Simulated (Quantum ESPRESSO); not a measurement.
# Angle-resolved view of the (100) face of fcc Al (6-atom slab)

Aim: the bands that angle-resolved photoemission would see on the (100) face of fcc Al (6-atom slab), and the vacuum level.

From the literature, measured:
- Work function, clean Al(100): 4.41 eV (quoted literature experimental value). Quoted in “Microstructure, Corrosion and Mechanical Properties of TiC Particles/Al-5Mg Composite Fillers for Tungsten Arc Welding of 5083 Aluminum Alloy”, 2019, pmc:6766326.
- Band energy, surface-state band bottom at Gamma-bar, energy below Fermi level: 2.76 eV (angle-resolved UPS (He I); sputtered and annealed clean single-crystal surface; Band bottom from a parabolic fit to the photoemission dispersion; Table II credits the experimental values to ref. 10). Quoted in “Theoretical analysis of the electronic structure of the stable and metastable c(2x2) phases of Na on Al(001): Comparison with angle-resolved ultra-violet photoemission spectra”, 1998, arxiv:cond-mat/9808012.

Program: Quantum ESPRESSO 7.5. Level of theory: DFT, PBEsol, plane waves, ultrasoft GBRV pseudopotentials, scalar-relativistic. Results are calculated unless marked as measured.

Most raw output is cut from this account.

**1. The starting structure**

The structure is cubic, space group Fm-3m (No. 225). Conventional cell: a = 4.050 Å, b = 4.050 Å, c = 4.050 Å, α = 90.00°, β = 90.00°, γ = 90.00°. Nearest to Al lie 12 Al at 2.86 Å.

As a file:

```xyz
1
Lattice="0.0000 2.0248 2.0248 2.0248 0.0000 2.0248 2.0248 2.0248 0.0000" Properties=species:S:1:pos:R:3 pbc="T T T"
Al    0.0000    0.0000    0.0000
```

**2. Projected DOS and spectra**

projwfc.x splits the states by atom and shell, which the spectra need, since each shell has its own cross section.

Contents of projwfc.in:

```
&projwfc
  prefix = 'pes'
  outdir = './tmp'
  filpdos = 'pes'
  ngauss = 0
  degauss = 0.00735
  DeltaE = 0.05
  Emin = -22.17
  Emax = 19.83
/
```

Run with:

```
$ OMP_NUM_THREADS=1 mpirun -n 8 projwfc.x -nk 8 -in projwfc.in > projwfc.out
```

Run time: 0.87 s. Hardware: 8 MPI ranks of Arm Neoverse V2, shared host.

Numbers from this step:

```
zero of energy                                 : Fermi level
share of occupied states in no projected shell : 0.0149 of the occupied states in the window
DOS at the Fermi level                         : 0.454 states/eV/cell
```

Maxima picked by a test of local sharpness, so broad peaks and shoulders can be missing; peaks within 0.45 eV of a curve's cut are left out. Valence peaks, by row:

```tsv
photon energy (eV)	binding energy (eV)	height (% of the maximum within 13 eV)	main shell	its share (%)
21.2	5.468	76.98	Al 3s	79.67
21.2	3.318	91.27	Al 3s	78.23
21.2	2.368	88.51	Al 3s	76.16
21.2	0.9678	100	Al 3s	79.07
100	4.468	83.08	Al 3p	61.63
100	3.268	93.14	Al 3p	61.27
100	2.418	94.65	Al 3p	64.02
100	1.018	100	Al 3p	60.04
250	4.468	82.52	Al 3p	51.54
250	3.268	92.66	Al 3p	51.16
250	2.418	93.06	Al 3p	54.1
250	0.9678	100	Al 3s	50.14
1487	5.468	77.16	Al 3s	85.8
1487	3.318	90.98	Al 3s	84.71
1487	2.368	87.53	Al 3s	83.12
1487	0.9678	100	Al 3s	85.35
8048	5.468	77.5	Al 3s	97.78
8048	3.318	90.41	Al 3s	97.59
8048	2.318	85.62	Al 3s	97.3
8048	0.9678	100	Al 3s	97.7
```

Recipe: projected DOS times atomic cross section and asymmetry factor (linear light, 0° from the polarisation), occupied states only, Fermi edge at 20 K, a Lorentzian width of 0.1 eV growing by 0.03 eV per eV of binding energy, and a resolution of 0.6 eV. Curves are cut 10 eV under the photon energy, above any shell that the free atom's threshold puts out of reach, or at the lower edge of the window: 11.2 eV at 21.2 eV, 11.5 eV at 100 eV, 11.5 eV at 250 eV, 11.5 eV at 1486.7 eV and 11.5 eV at 8047.8 eV. Matrix elements of the solid and inelastic losses aren't modelled, nor non-dipole terms, which matter above 3 keV.

How the area divides among the shells (%):

```tsv
shell	21.2 eV	100 eV	250 eV	1486.7 eV	8047.8 eV
Al 3s	80.4	42.0	52.2	86.4	97.9
Al 3p	19.6	58.0	47.8	13.6	2.1
```

At the Fermi level the DOS is 0.45 states/eV a cell, and on the broadened curves Al 3p holds 59 % of the total there.

**3. Relaxing the atoms**

System of this step: Al. The cell holds 6 atoms: 6 Al. Cell: a = 2.864 Å, b = 4.050 Å, c = 24.124 Å, α = 90.0°, β = 90.0°, γ = 135.0°. It derives from Al. How the cell was made: stoichiometric; both faces alike. Regions: L1, 1 atom (1 Al); L2, 1 atom (1 Al); L3, 1 atom (1 Al); mid, 1 atom (1 Al); rest, 2 atoms (2 Al). Vacuum lies along c.

The cut or typed positions aren't at rest, and spectra shift with geometry, so the relaxation comes first. 2 atoms are held to stand for the bulk.

Contents of relax.in:

```
&control
  calculation = 'relax'
  prefix = 'pes'
  outdir = './tmp'
  pseudo_dir = './pp'
  tprnfor = .true.
  nstep = 45
  forc_conv_thr = 0.00117
/
&system
  ibrav = 0
  nat = 6
  ntyp = 1
  ecutwfc = 40.0
  ecutrho = 200.0
  occupations = 'smearing'
  nbnd = 17
  smearing = 'fd'
  degauss = 0.00367
/
&electrons
  conv_thr = 6e-09
  mixing_beta = 0.3
  electron_maxstep = 120
  mixing_mode = 'local-TF'
/
&ions
/
ATOMIC_SPECIES
Al 26.9815 al_pbesol_v1.uspp.F.UPF
CELL_PARAMETERS angstrom
 2.863506692 0.000000000 0.000000000
 -2.863506692 2.863506692 0.000000000
 0.000000000 0.000000000 24.124025000
ATOMIC_POSITIONS crystal
Al 1.000000000 1.000000000 0.709832833
Al 1.000000000 0.500000000 0.625899700
Al 1.000000000 1.000000000 0.541966567 0 0 0
Al 1.000000000 0.500000000 0.458033433 0 0 0
Al 1.000000000 1.000000000 0.374100300
Al 1.000000000 0.500000000 0.290167167
K_POINTS automatic
14 14 1 0 0 0
```

Run with:

```
$ OMP_NUM_THREADS=1 mpirun -n 8 pw.x -nk 8 -in relax.in > relax.out
```

Elapsed: 2 min, on 8 MPI ranks; 16 min of CPU time.

Relaxation path:

```tsv
step	energy less that of the first step (eV)	largest force (eV/Å)
1	0.0000	0.0715
2	-0.0002	0.0647
3	-0.0004	0.0573
4	-0.0007	0.0481
5	-0.0010	0.0564
6	-0.0013	0.0692
7	-0.0014	0.0812
8	-0.0015	0.0863
9	-0.0016	0.0906
10	-0.0018	0.0953
11	-0.0020	0.1008
12	-0.0023	0.1071
```

The atoms that moved most (Å):

```tsv
atom	dx	dy	dz	length
Al5	0.000	0.000	0.032	0.032
Al2	0.000	0.000	-0.032	0.032
Al6	0.000	0.000	0.026	0.026
Al1	0.000	0.000	-0.026	0.026
```

This step gave:

```yaml
free_energy: -542.8997 eV
fermi_energy: 1.815 eV
```

The relaxation ends 0.4 meV an atom lower, with a reported largest force of 0.11 eV/Å.

**4. Self-consistent run**

The self-consistent run comes first.

Contents of scf.in:

```
&control
  calculation = 'scf'
  prefix = 'pes'
  outdir = './tmp'
  pseudo_dir = './pp'
  tprnfor = .true.
/
&system
  ibrav = 0
  nat = 6
  ntyp = 1
  ecutwfc = 40.0
  ecutrho = 200.0
  occupations = 'smearing'
  nbnd = 17
  smearing = 'fd'
  degauss = 0.00367
/
&electrons
  conv_thr = 6e-09
  mixing_beta = 0.3
  electron_maxstep = 120
  mixing_mode = 'local-TF'
/
ATOMIC_SPECIES
Al 26.9815 al_pbesol_v1.uspp.F.UPF
CELL_PARAMETERS angstrom
 2.863506460 0.000000000 0.000000000
 -2.863506460 2.863506460 0.000000000
 0.000000000 0.000000000 24.124022550
ATOMIC_POSITIONS crystal
Al 1.000000000 1.000000000 0.708739290
Al 1.000000000 0.500000000 0.624583020
Al 1.000000000 1.000000000 0.541966570
Al 1.000000000 0.500000000 0.458033430
Al 1.000000000 1.000000000 0.375416980
Al 1.000000000 0.500000000 0.291260710
K_POINTS automatic
18 18 1 0 0 0
```

Run with:

```
$ OMP_NUM_THREADS=1 mpirun -n 8 pw.x -nk 8 -in scf.in > scf.out
```

Run time: 22 s. Hardware: 8 MPI ranks.

This step gave:

```
free energy  : -542.9218 eV
Fermi energy : 1.820 eV
```

**5. Planar potential and vacuum level**

pp.x writes the bare plus Hartree potential and average.x takes its planar mean, whose flat part in the vacuum is the vacuum level.

Contents of pp.in:

```
&inputpp
  prefix = 'pes'
  outdir = './tmp'
  filplot = 'v.dat'
  plot_num = 11
/
```

Contents of average.in:

```
1
v.dat
1.0
400
3
3.779
```

Run with:

```
$ OMP_NUM_THREADS=1 pp.x -in pp.in > pp.out
$ OMP_NUM_THREADS=1 average.x < average.in > average.out
```

Elapsed: 1.4 s, on 1 MPI rank.

This step gave:

| Item | Value |
| --- | --- |
| work function, upper face | 4.328 eV |
| work function, lower face | 4.328 eV |

The planar mean, electrostatic potential oscillates, so the rows of the table below give means over windows of 2.02 Å about each position, cut where the curve ends. Its maxima inside the range that stand out by 2 % of the span (Å: eV): 8.0: -1.93, 10.1: -2.16, 12.1: -1.88, 14.1: -2.16, 16.1: -1.93. Its minima: 7.1: -11.4, 9.0: -11.6, 11.0: -11.6, 13.1: -11.6, 15.1: -11.6, 17.1: -11.4.

From the Fermi level. The planar mean, electrostatic potential by z; means over each step:

```tsv
z (Å)	planar mean, electrostatic potential (eV)
1.01	4.33
3.03	4.32
5.05	3.51
7.07	-6.25
9.09	-6.65
11.11	-6.61
13.13	-6.63
15.15	-6.64
17.17	-6.09
19.19	3.71
21.21	4.32
23.23	4.33
```

**6. Projected DOS and spectra**

Contents of projwfc.in:

```
&projwfc
  prefix = 'pes'
  outdir = './tmp'
  filpdos = 'pes'
  ngauss = 0
  degauss = 0.01102
  DeltaE = 0.05
  Emin = -28.18
  Emax = 13.82
/
```

Run with:

```
$ OMP_NUM_THREADS=1 mpirun -n 8 projwfc.x -in projwfc.in > projwfc.out
```

It took 1 s on 8 MPI ranks.

Numbers from this step:

- share of occupied states in no projected shell: 0.0146 of the occupied states in the window
- DOS at the Fermi level: 2.447 states/eV/cell

The DOS has structure finer than the step of the table below, so its rows give means over 0.5 eV, whole bins alone (the curve runs from -11.4 to 1.64 eV). Peaks (eV: height): total -8.16: 1.38, -6.26: 1.86, -5.56: 2.23, -3.16: 2.62, -2.36: 2.96, -1.26: 2.89, 1.04: 3.29; Al 3p -5.56: 1.45, -3.06: 1.74, -2.36: 1.98, -1.26: 2.00, -0.16: 1.92, 0.44: 2.02, 1.04: 2.16; Al 3s -5.56: 0.768, -4.86: 0.664, -3.16: 0.886, -2.36: 0.932, -1.26: 0.821, 0.14: 0.806, 1.04: 0.887.

The DOS by E, zero at the Fermi level; means over each step; values in states/eV/cell:

```tsv
E (eV)	total	Al 3p	Al 3s
-11.0	0.132	0.0271	0.103
-10.5	0.388	0.141	0.245
-10.0	0.671	0.316	0.351
-9.5	0.723	0.399	0.320
-9.0	0.975	0.571	0.399
-8.5	0.993	0.609	0.379
-8.0	1.10	0.697	0.395
-7.5	1.44	0.915	0.514
-7.0	1.39	0.897	0.483
-6.5	1.51	0.983	0.517
-6.0	1.36	0.893	0.463
-5.5	1.95	1.27	0.668
-5.0	1.73	1.14	0.582
-4.5	1.84	1.21	0.620
-4.0	1.84	1.24	0.582
-3.5	2.11	1.34	0.731
-3.0	2.31	1.54	0.734
-2.5	2.40	1.61	0.756
-2.0	2.31	1.67	0.602
-1.5	2.48	1.73	0.691
-1.0	2.69	1.85	0.753
-0.5	2.37	1.69	0.601
0.0	2.55	1.74	0.702
0.5	2.69	1.85	0.705
1.0	2.93	1.92	0.799
```

This run's widths, added to any smearing of the DOS itself: Gaussian 0.3 eV, Lorentzian 0.1 eV plus 0.05 an eV of depth. The intensity by binding energy, zero at the Fermi level; values in % of the maximum within 13 eV:

```tsv
binding energy (eV)	21.2 eV	60 eV	600 eV	1486.7 eV	9251.7 eV
-1.0	2.17	2.07	2.19	2.22	2.23
-0.5	4.19	4.10	4.21	4.22	4.20
0.0	43.7	44.4	43.7	42.9	42.2
0.5	83.7	85.5	83.2	81.4	79.7
1.0	97.3	98.6	97.3	97.2	97.4
1.5	92.6	92.8	92.3	91.5	90.6
2.0	87.9	87.5	87.4	85.9	83.9
2.5	93.6	86.3	94.2	96.0	96.6
3.0	87.9	79.2	89.3	92.3	94.1
3.5	84.1	74.8	85.7	89.7	92.4
4.0	71.6	61.4	73.4	76.9	79.0
4.5	71.3	60.2	73.3	77.3	79.8
5.0	69.0	57.6	71.0	74.8	77.0
5.5	69.8	57.0	72.0	76.3	78.8
6.0	57.8	46.9	59.9	63.7	66.2
6.5	55.4	44.1	57.6	61.8	64.7
7.0	52.8	41.5	55.0	59.2	62.1
7.5	49.9	38.2	52.4	56.9	60.1
8.0	41.8	31.1	44.2	48.7	52.1
8.5	38.6	27.9	41.1	45.9	49.6
9.0	34.7	24.0	37.4	42.6	46.8
9.5	28.1	18.3	30.8	36.1	40.7
10.0	24.1	14.7	26.8	32.4	37.4
10.5	16.5	9.23	18.7	23.6	28.1
11.0	8.74	4.78	10.0	12.9	15.5
```

Maxima picked by a test of local sharpness, so broad peaks and shoulders can be missing; peaks within 0.45 eV of a curve's cut are left out. Valence peaks, by row:

```tsv
photon energy (eV)	binding energy (eV)	height (% of the maximum within 13 eV)	main shell	its share (%)
21.2	5.535	70.01	Al 3s	68.88
21.2	4.635	71.51	Al 3s	67.28
21.2	3.185	90.64	Al 3s	65.95
21.2	2.385	96.99	Al 3s	63.76
21.2	1.185	100	Al 3s	58.17
60	5.535	57.18	Al 3s	53.07
60	4.485	60.19	Al 3p	51.48
60	3.135	81.14	Al 3p	53.9
60	2.335	91.16	Al 3p	56.74
60	1.185	100	Al 3p	64.52
600	5.535	72.21	Al 3s	72.42
600	4.635	73.59	Al 3s	71.29
600	3.185	92.22	Al 3s	70.32
600	2.385	97.46	Al 3s	68.24
600	1.185	100	Al 3s	63.82
1487	6.285	63.1	Al 3s	85.28
1487	5.535	76.54	Al 3s	85.53
1487	4.635	77.72	Al 3s	85.09
1487	3.185	95.97	Al 3s	84.68
1487	2.385	98.85	Al 3s	83.33
1487	1.185	100	Al 3s	81.16
9252	6.335	65.9	Al 3s	97.31
9252	5.535	79.08	Al 3s	97.32
9252	4.635	80.3	Al 3s	97.26
9252	3.185	98.36	Al 3s	97.21
9252	2.385	99.08	Al 3s	96.91
9252	1.185	100	Al 3s	96.56
```

Shapes are the site's partial DOS without matrix elements, which overweights lines from ligand s bands. Table of intensity by emission energy less the core level's binding energy, zero at the Fermi level; read off at these points; values in % of the unpolarised maximum:

```tsv
emission energy less the core level's binding energy (eV)	Al K-beta	Al K-beta, E along x	Al K-beta, E along y	Al K-beta, E along z	Al L2,3
-11.00	6.68	6.76	6.76	6.53	16.4
-10.50	11.9	12.1	12.1	11.6	29.8
-10.00	18.0	18.4	18.4	17.2	39.1
-9.50	24.3	25.0	25.0	22.9	44.0
-9.00	30.7	31.3	31.3	29.4	49.1
-8.50	36.4	37.3	37.3	34.5	52.8
-8.00	41.7	42.8	42.8	39.4	55.9
-7.50	47.3	48.1	48.1	45.7	62.0
-7.00	51.8	53.1	53.1	49.3	65.5
-6.50	55.5	57.8	57.8	50.9	67.6
-6.00	59.9	62.0	62.0	55.5	72.2
-5.50	65.0	66.7	66.7	61.5	79.5
-5.00	68.3	70.9	70.9	63.2	81.6
-4.50	71.2	75.4	75.4	62.6	82.9
-4.00	74.9	80.1	80.1	64.7	85.5
-3.50	80.5	85.6	85.6	70.5	95.6
-3.00	86.2	91.5	91.5	75.4	98.4
-2.50	91.5	95.6	95.6	83.2	97.1
-2.36	93.0	96.0	96.0	87.1	96.3
-2.00	96.2	94.8	94.8	98.9	91.7
-1.50	99.3	93.6	93.6	111	95.4
-1.26	100.0	93.5	93.5	113	99.4
-1.16	99.8	93.0	93.0	113	100.0
-1.00	98.6	91.5	91.5	113	98.9
-0.50	86.3	79.7	79.7	99.5	82.9
0.00	53.6	50.4	50.4	59.9	43.5
0.50	20.3	19.4	19.4	22.1	7.63
1.00	8.10	7.78	7.78	8.73	1.27
```

Recipe: projected DOS times atomic cross section and asymmetry factor (unpolarised light, 90° from the beam), occupied states only, Fermi edge at 20 K, a Lorentzian width of 0.1 eV growing by 0.05 eV per eV of binding energy, and a resolution of 0.3 eV. Each atom is damped by exp[−depth/(λ cos θ)], θ = 75° from the normal, λ from the universal curve. Curves are cut 10 eV under the photon energy, above any shell that the free atom's threshold puts out of reach, or at the lower edge of the window: 11.2 eV at 21.2 eV, 11.4 eV at 60 eV, 11.4 eV at 600 eV, 11.4 eV at 1486.7 eV and 11.4 eV at 9251.7 eV. Matrix elements of the solid and inelastic losses aren't modelled, nor non-dipole terms, which matter above 3 keV.

How the area divides among the shells (%):

```tsv
shell	21.2 eV	60 eV	600 eV	1486.7 eV	9251.7 eV
Al 3s	64.9	44.7	69.5	84.3	97.2
Al 3p	35.1	55.3	30.5	15.7	2.8
```

Cross sections used, in Mb an electron:

```tsv
shell	21.2 eV	60 eV	600 eV	1486.7 eV	9251.7 eV
Al 3s	0.15	0.11	0.0025	3.5e-4	2.9e-6
Al 3p	0.070	0.084	6.3e-4	4.0e-5	5.9e-8
```

At the Fermi level the DOS is 2.45 states/eV a cell, and on the broadened curves Al 3p holds 68 % of the total there.

[end of part 1 of 2]

[Logs are printed without paths, hosts, clocks, repeated set-up lines and the standing remarks that a program may print on its own settings, such as how far it seeks lower states.]

[Hosts, paths, dates, database ids (printed as entryN), source tags and the programs' standing remarks are cut or masked in the printed files.]

[Maps of the electrostatic potential energy from the unnamed code leave out the sawtooth potential of an applied field or a dipole correction, so their vacuum need not be flat; work functions include it.]
